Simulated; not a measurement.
# Au_Al (−1) in a 72-atom cell of AlN (P6_3mc), part 2 of 2

Aim: the structure, spin and electronic states of Au_Al in AlN (P6_3mc) with charge −1. The model is a cell of 72 host atoms with 1 Al taken out and 1 Au put in.

Plane-wave PAW DFT, r2SCAN; relaxation and single points of a defect supercell at fixed charge in a uniform background.

So far: Starting point; Relaxation, r2SCAN.

## Step 2: Relaxation, r2SCAN (continued)

Level of this step: plane-wave PAW DFT, r2SCAN; relaxation of all atoms of a defect supercell at fixed charge in a uniform background; PAW set soft_1.

Relaxation path:

```
step  energy less that of the first step (eV)  largest force component (eV/Å)
   1                                   0.0000                          9.0270
   2                                  -5.0878                          3.0034
   3                                  -6.2909                          0.4199
   4                                  -6.3385                          0.1014
   5                                  -6.3396                          0.0989
   6                                  -6.3433                          0.0778
   7                                  -6.3449                          0.0391
   8                                  -6.3456                          0.0267
   9                                  -6.3460                          0.0211
  10                                  -6.3462                          0.0234
  11                                  -6.3463                          0.0229
  12                                  -6.3463                          0.0081
  13                                  -6.3463                          0.0081
```

The atoms that moved most (Å, from the sites as typed, ahead of the random displacement, the mean shift of all atoms taken out):

```csv
atom,dx,dy,dz,length
N43,0.022,0.298,-0.092,0.312
N11,-0.246,-0.167,-0.091,0.311
N40,-0.007,0.004,0.272,0.272
N35,0.214,-0.124,-0.093,0.264
Au34,-0.074,0.044,0.013,0.087
Al13,-0.025,-0.014,0.029,0.041
Al45,0.000,0.029,0.029,0.041
N47,-0.001,0.023,0.029,0.037
```

The largest force component ends at 0.0081 eV/Å, within the tolerance of 0.02 eV/Å. The energy fell by 6.35 eV, counted from the randomly displaced start.

Neighbours of Au34 at the end:

```csv
atom,distance (Å)
N40,2.159
N11,2.164
N43,2.164
N35,2.238
Al42,3.036
Al10,3.037
Al45,3.073
Al13,3.074
Al41,3.087
Al9,3.087
N36,3.092
Al66,3.131
Al2,3.132
```

## Step 3: Levels and charges at this geometry

The relaxed structure is kept and the sampling changed to a 2×2×2 shifted mesh. This run also reports how far each state near the gap is spread, and the spin density at the nuclei.

The sampling is now a 2×2×2 shifted mesh.

Contents of qm1_M1.point/input.yaml:

```yaml
crystal:
  checkpoint: "../qm1_M1.relax.run"
  host: checkpoint
total_charge: -1
basis:
  ecutwfc: 500
  xc_grid: 2
hamiltonian:
  xc: r2scan
  pseudopotentials: { kind: paw, paw: { folder: soft_1 } }
kpoints:
  mp_grid: { grid: [2, 2, 2], shift: [0.5, 0.5, 0.5] }
magnetization:
  spin_polarized: true
  initial_magnetization: 1
  spin_locking: { lock_magnetization: hard }
scf:
  occupations: { method: fermi_dirac, width: 0.01 }
  max_iter: 60
output:
  forces: true
  eigenvalues: true
  charged_corrections:
    epsilon: [4.49, 4.49, 4.72]
    static_epsilon: [8.15, 8.15, 9.65]
    defect_position: [0.444444, 0.555556, 0.499602]
  eigenstates: { localisation: true }
  populations: true
  efg: {}
checkpoint:
  read: "../qm1_M1.relax.run"
  write: "../qm1_M1.point.run"
  compress: false
  write_wavefunctions: false
  write_every: 100000
```

Launch:

```
$ dft run input.yaml --threads 4 --pin off --max-ram 15073MiB --backend cpu --events-out ev --progress --plain --runs-dir out
```

Numbers of over 12 decimals in the logs are rounded to 6 here.

What it wrote:

```text
[...]
crystal.checkpoint: the structure is that of <dir>, a `relax` run, at its step 13: its result, under r2scan at a charge of -1 e; 72 atoms read, 0 with a starting moment; crystal.structure_sha256 for this input is
Au: output.efg is read without spin–orbit coupling, which moves field gradients at and beside such atoms by some per cent and up to a factor of two; PAW files take it under magnetization.noncollinear and magnetization.spin_orbit
[...]
Crystal: 72 atoms, lattice volume = 748.907 Å³
Basis set: ecut = 500 eV, 18913 PW (Γ), exchange–correlation on 144×144×150 points (8 copies of the dense FFT grid, shifted against one another)
Bands: 225, of which v1, the nominal top of the filled ones, is band 153 counted from 1 (152 counted from 0)
Symmetry: 1 space group operations
[...]
k-points: 4 of 8 (time reversal used)
[...]
Stability of the state it starts from, as read at its close in the collinear treatment: not read, because the mixer in use, unlike msr1, does not test its closes by its own steps (another_mixer); its run was given moments
Starting moments: Σ|m| = 1 μB on 72 of 72 sites; this step starts from the density that it was given
[...]
SCF iter  10: F=-46032.808954 eV  HF=-46032.808954 eV  |F-HF|=4.00e-10  |Δ(HF+E_count)|=   9.84e-9  Δρ=1.07e-6 (↑8.67e-7 ↓1.07e-6)  dr2=1.34e-8  dr2_τ=1.53e-10  dr2_m=2.46e-10  M=1.000 μB ∫|m|=1.158 μB  ethr=1.33e-11  ⟨swp⟩=3.0  Hψ=4272  notcnv=0
SCF 1 converged in 10 iterations: F = -46032.808954 eV  dr2 = 1.34e-8
[...]
this state was not tested for a lower state beside it, because the mixer in use, unlike msr1, does not test its closes by its own steps (another_mixer; see scf.mixing.algorithm and scf.lower_state_search)
SCF converged after 10 iterations
Magnetization: 1.0000 μB (153.0000 up, 152.0000 down)
Absolute magnetization: 1.1597 μB (∫|ρ↑−ρ↓|, with the PAW one-centre terms)
[...]
Per-site moments (μB) at R_I (Å): [(3.452077658078511e-5, 0.776276), (-1.0682322504547496e-5, 0.744355), (-0.000158179, 0.775849), [... 69 left out ...]
Free energy (F): -46032.808954 eV
[...]
Internal energy: -46032.808953 eV  (E = F + TS)
E sigma→0 (E₀):  -46032.808953 eV
Entropy (-TS):   -0.000000 eV (-0.000 meV/atom)
Fermi energy:    8.902508 (↑ 10.563999, ↓ 8.902508) eV
[...]
--- Forces (eV/Å), atoms counted from 1 ---
  atom   1  Al     0.02119434    -0.02117515    -0.02509601
  atom   2  Al    -0.04622176    -0.01814133    -0.01290310
  [... 8 atoms left out ...]
  atom  11  N     -0.02588910     0.10926295    -0.06576413
  [... 21 atoms left out ...]
  atom  33  Al     0.02976059    -0.01481162    -0.04169770
  atom  34  Au     0.02894747    -0.01037794     0.02186643
  atom  35  N      0.08400005    -0.04539304     0.02418824
  atom  36  N     -0.04220344     0.02546739     0.02789545
  atom  37  Al     0.02700415    -0.01646748    -0.01773646
  [... 2 atoms left out ...]
  atom  40  N     -0.02914978     0.01713136     0.05561480
  atom  41  Al     0.02312565    -0.00903241    -0.00112474
  [... 1 atom left out ...]
  atom  43  N     -0.11009541    -0.04596778    -0.06232837
  [... 14 atoms left out ...]
  atom  58  Al    -0.02009615     0.01559066    -0.01522800
  [... 14 atoms left out ...]
  max |Σ_I F_I| component: 4.34e-3 eV/Å
--- PAW observables at the nuclei: V_zz in 10²¹ V/m², potentials from the cell's mean, atoms counted from 1 ---
  [... 20 lines on atoms farther from the defect left out ...]
  atom  11  N  V_zz =    +3.643807   η = 0.3178   by run symmetry: allowed
            electrostatic potential = -517.511736 V   contact ρ = 1411.688481 e/Å³   contact ρ_s (e/Å³): all electrons +0.088066, valence +0.181590
  [... 42 lines on atoms farther from the defect left out ...]
  atom  33  Al V_zz =    -1.149436   η = 0.3337   by run symmetry: allowed
[...]
atom  34  Au V_zz =   +50.752777   η = 0.0364   by run symmetry: allowed
[...]
atom  35  N  V_zz =    +2.136941   η = 0.4779   by run symmetry: allowed
[...]
atom  36  N  V_zz =    +0.286633   η = 0.5647   by run symmetry: allowed
[...]
atom  37  Al V_zz =    +1.222068   η = 0.7072   by run symmetry: allowed
[...]
atom  40  N  V_zz =    +6.472778   η = 0.0037   by run symmetry: allowed
[...]
atom  41  Al V_zz =    -0.816737   η = 0.9874   by run symmetry: allowed
[...]
atom  43  N  V_zz =    +3.645357   η = 0.3188   by run symmetry: allowed
[...]
atom  58  Al V_zz =    -1.697527   η = 0.7020   by run symmetry: allowed
[...]
F Makov-Payne    = n/a  (the rows are of the electrons' constant alone; dft place-levels tells what screens the charge)
[...]
--- Band table (eV; the first three rows and the last of 8) ---
[...]
[... further k-points left out ...]
--- Löwdin populations: 72 sites ---
  site symbol       q [e]    m [muB]
     0     Al      1.8710     0.0001
     1     Al      1.8926    -0.0034
  [... 8 atoms left out ...]
    10      N      6.0788     0.0938
  [... 21 atoms left out ...]
    32     Al      1.8924    -0.0005
    33     Au     18.0003     0.3242
    34      N      6.1130     0.0329
    35      N      6.0624     0.0381
    36     Al      1.8796    -0.0038
  [... 2 atoms left out ...]
    39      N      5.9708     0.3403
    40     Al      1.8929     0.0001
  [... 1 atom left out ...]
    42      N      6.0788     0.0935
  [... 14 atoms left out ...]
    57     Al      1.8941    -0.0014
  [... 14 atoms left out ...]
  spilling = 0.008491 (of n_electrons = 305.000000)
```

Run time: 2.8 min. Hardware: 4 threads of Arm Neoverse V2, shared host; peak memory 4.7 GiB; 11 min of CPU time.

Reading the cycles: dr2 is the Hartree energy of the density residual (eV), the measure of convergence; HF is the Harris–Foulkes estimate of the energy, which meets the free energy F at convergence.

Under r2SCAN at a 2×2×2 shifted mesh the largest force component on this structure is 0.11 eV/Å, so it isn't at rest in these settings.

States next to the filling edge at the first k-point, on the run's own zero (eigenstates.tsv). The participation number counts the atoms that a state is spread over, of 72; bands count from 0.

```csv
spin,band,energy (eV),occupation,participation,largest share on,share
down,146,6.833,1.00,37.5,N59,0.06
down,147,6.924,1.00,39.1,N35,0.07
down,148,7.122,1.00,9.6,Au34,0.26
down,149,7.226,1.00,9.5,Au34,0.26
down,150,8.384,1.00,5.0,Au34,0.37
down,151,8.680,1.00,5.4,Au34,0.31
down,152,9.052,0.00,5.1,Au34,0.36
down,153,13.041,0.00,29.7,Au34,0.12
down,154,13.183,0.00,66.1,Al30,0.02
down,155,13.227,0.00,61.2,Al38,0.03
down,156,13.434,0.00,62.7,Al22,0.03
up,147,6.895,1.00,39.6,N35,0.06
up,148,7.066,1.00,11.2,Au34,0.24
up,149,7.146,1.00,10.8,Au34,0.24
up,150,8.156,1.00,5.9,Au34,0.32
up,151,8.257,1.00,5.3,Au34,0.35
up,152,8.585,1.00,5.5,Au34,0.30
up,153,12.863,0.00,18.2,Au34,0.17
up,154,13.174,0.00,65.8,Al61,0.02
up,155,13.220,0.00,61.2,Al38,0.03
up,156,13.427,0.00,63.1,Al22,0.03
up,157,13.513,0.00,64.2,Al5,0.03
```

Under r2SCAN at the first k-point of a 2×2×2 shifted mesh, the highest filled state is spin down, spread over 5 of 72 atoms, and the lowest empty one, 0.37 eV above it, is spin down, spread over 5 of 72 atoms.

Löwdin populations of the atoms near the centre, and their excess over far atoms of the same element, which can also hold differences between inequivalent host sites (the log counts sites from 0):

```
atom  distance from the centre (Å)  electrons  excess
Au34                          0.09     18.000       -
 N35                          2.15      6.113   0.036
 N40                          2.17      5.971  -0.107
 N43                          2.20      6.079   0.001
 N11                          2.20      6.079   0.001
 N36                          3.08      6.062  -0.015
Al33                          3.09      1.892   0.022
Al37                          3.09      1.880   0.009
```

The largest moments in the atoms' spheres: Au34 0.30, N40 0.22, N11 0.06, N43 0.06, N36 0.03, N35 0.02 μB.

Contact couplings A = (2/3) μ0 ge μB gN μN ρs / (2S h), for each element's most abundant magnetic isotope:

```csv
atom,isotope,distance from the centre (Å),contact spin density (e/Å³),A (MHz)
Au34,197Au,0.09,-7.19,-82.8
N40,14N,2.17,0.520,24.9
Al37,27Al,3.09,-0.0757,-13.1
Al13,27Al,3.11,-0.0696,-12.0
Al45,27Al,3.11,-0.0696,-12.0
Al38,27Al,4.97,0.0611,10.6
N36,14N,3.08,0.194,9.3
Al33,27Al,3.09,0.0278,4.8
N11,14N,2.20,0.0881,4.2
N43,14N,2.20,0.0872,4.2
```

From the caveats of place-levels on the r2SCAN run of this state at a 2×2×2 shifted mesh, each cut to its opening words:

- charge −1 (1 μB): it parts from the run at its places by a charge that spreads by about 1.4 Å along one vector (1.4 Å or more is wide), by its potential at epsilon [4.49, 4.49, [...]
- charge −1 (1 μB): flagged: stability check not made

## Step 4: Results

```yaml
charge: −1
total_moment: 1.00 μB, locked in the input
energy_gained_in_the_first_finished_relaxation_of_this_state_as_set_up: 6.35 eV, from the randomly displaced start
largest_displacement_from_the_ideal_sites: 0.31 Å
neighbours_of_au34: N 2.16, N 2.16, N 2.16, N 2.24, Al 3.04, Al 3.04, Al 3.07, Al 3.07, Al 3.09, Al 3.09, N 3.09 Å
correction_by_place_levels_image_charge_and_alignment_r2scan: -0.07 eV
move_of_au34_off_its_site: 0.09 Å
highest_filled_state_at_the_first_k_point: spin down, spread over 5 of 72 atoms
lowest_empty_state_at_the_first_k_point: 0.37 eV above it, spin down, spread over 5 of 72 atoms
largest_moment_in_an_atom_s_sphere: 0.30 μB on Au34
largest_contact_hyperfine_coupling: -83 MHz (197Au, Au34)
```

In words: At charge −1 the cell relaxes by 6.35 eV from its start (a figure that depends in part on that start) in its first finished relaxation; after the last one (r2SCAN) atoms stand up to 0.31 Å from the ideal sites; at the first k-point the highest filled state is spread over 5 of 72 atoms and the lowest empty one lies 0.37 eV above it. place-levels (r2SCAN) holds charge −1 at 1 μB, and puts (0/−1) at 1.67 eV and (−1/−2) at 2.32 eV above the valence top, with a gap of 4.88 eV. The energy fell by 6.346 eV from the randomly displaced start; against the sites as typed, N43 ends farthest off, by 0.31 Å, once the mean shift is taken out. Against a neutral run at the same places, place-levels reads the difference in charge as wide (1.41 Å where it is widest against the cell, wide from 1.40 Å); the carrier so read can be that of either run. Limits: r2SCAN makes the gap too small and tends to spread out bound carriers; spin–orbit coupling, which can matter with heavy atoms, is left out; force components of up to 0.11 eV/Å remain in a run at the final settings.

[Logs are printed without paths, hosts, clocks, repeated set-up lines and the standing remarks that a program may print on its own settings, such as how far it seeks lower states.]

[Hosts, paths, dates, database ids (printed as entryN), source tags and the programs' standing remarks are cut or masked in the printed files.]

[A defect's name tells the site on which it was built; relaxed atoms can leave that site.]

[For some hosts the program warned that the k-mesh of the response run may be too coarse for force constants and the static dielectric constant; such warnings are not shown here.]
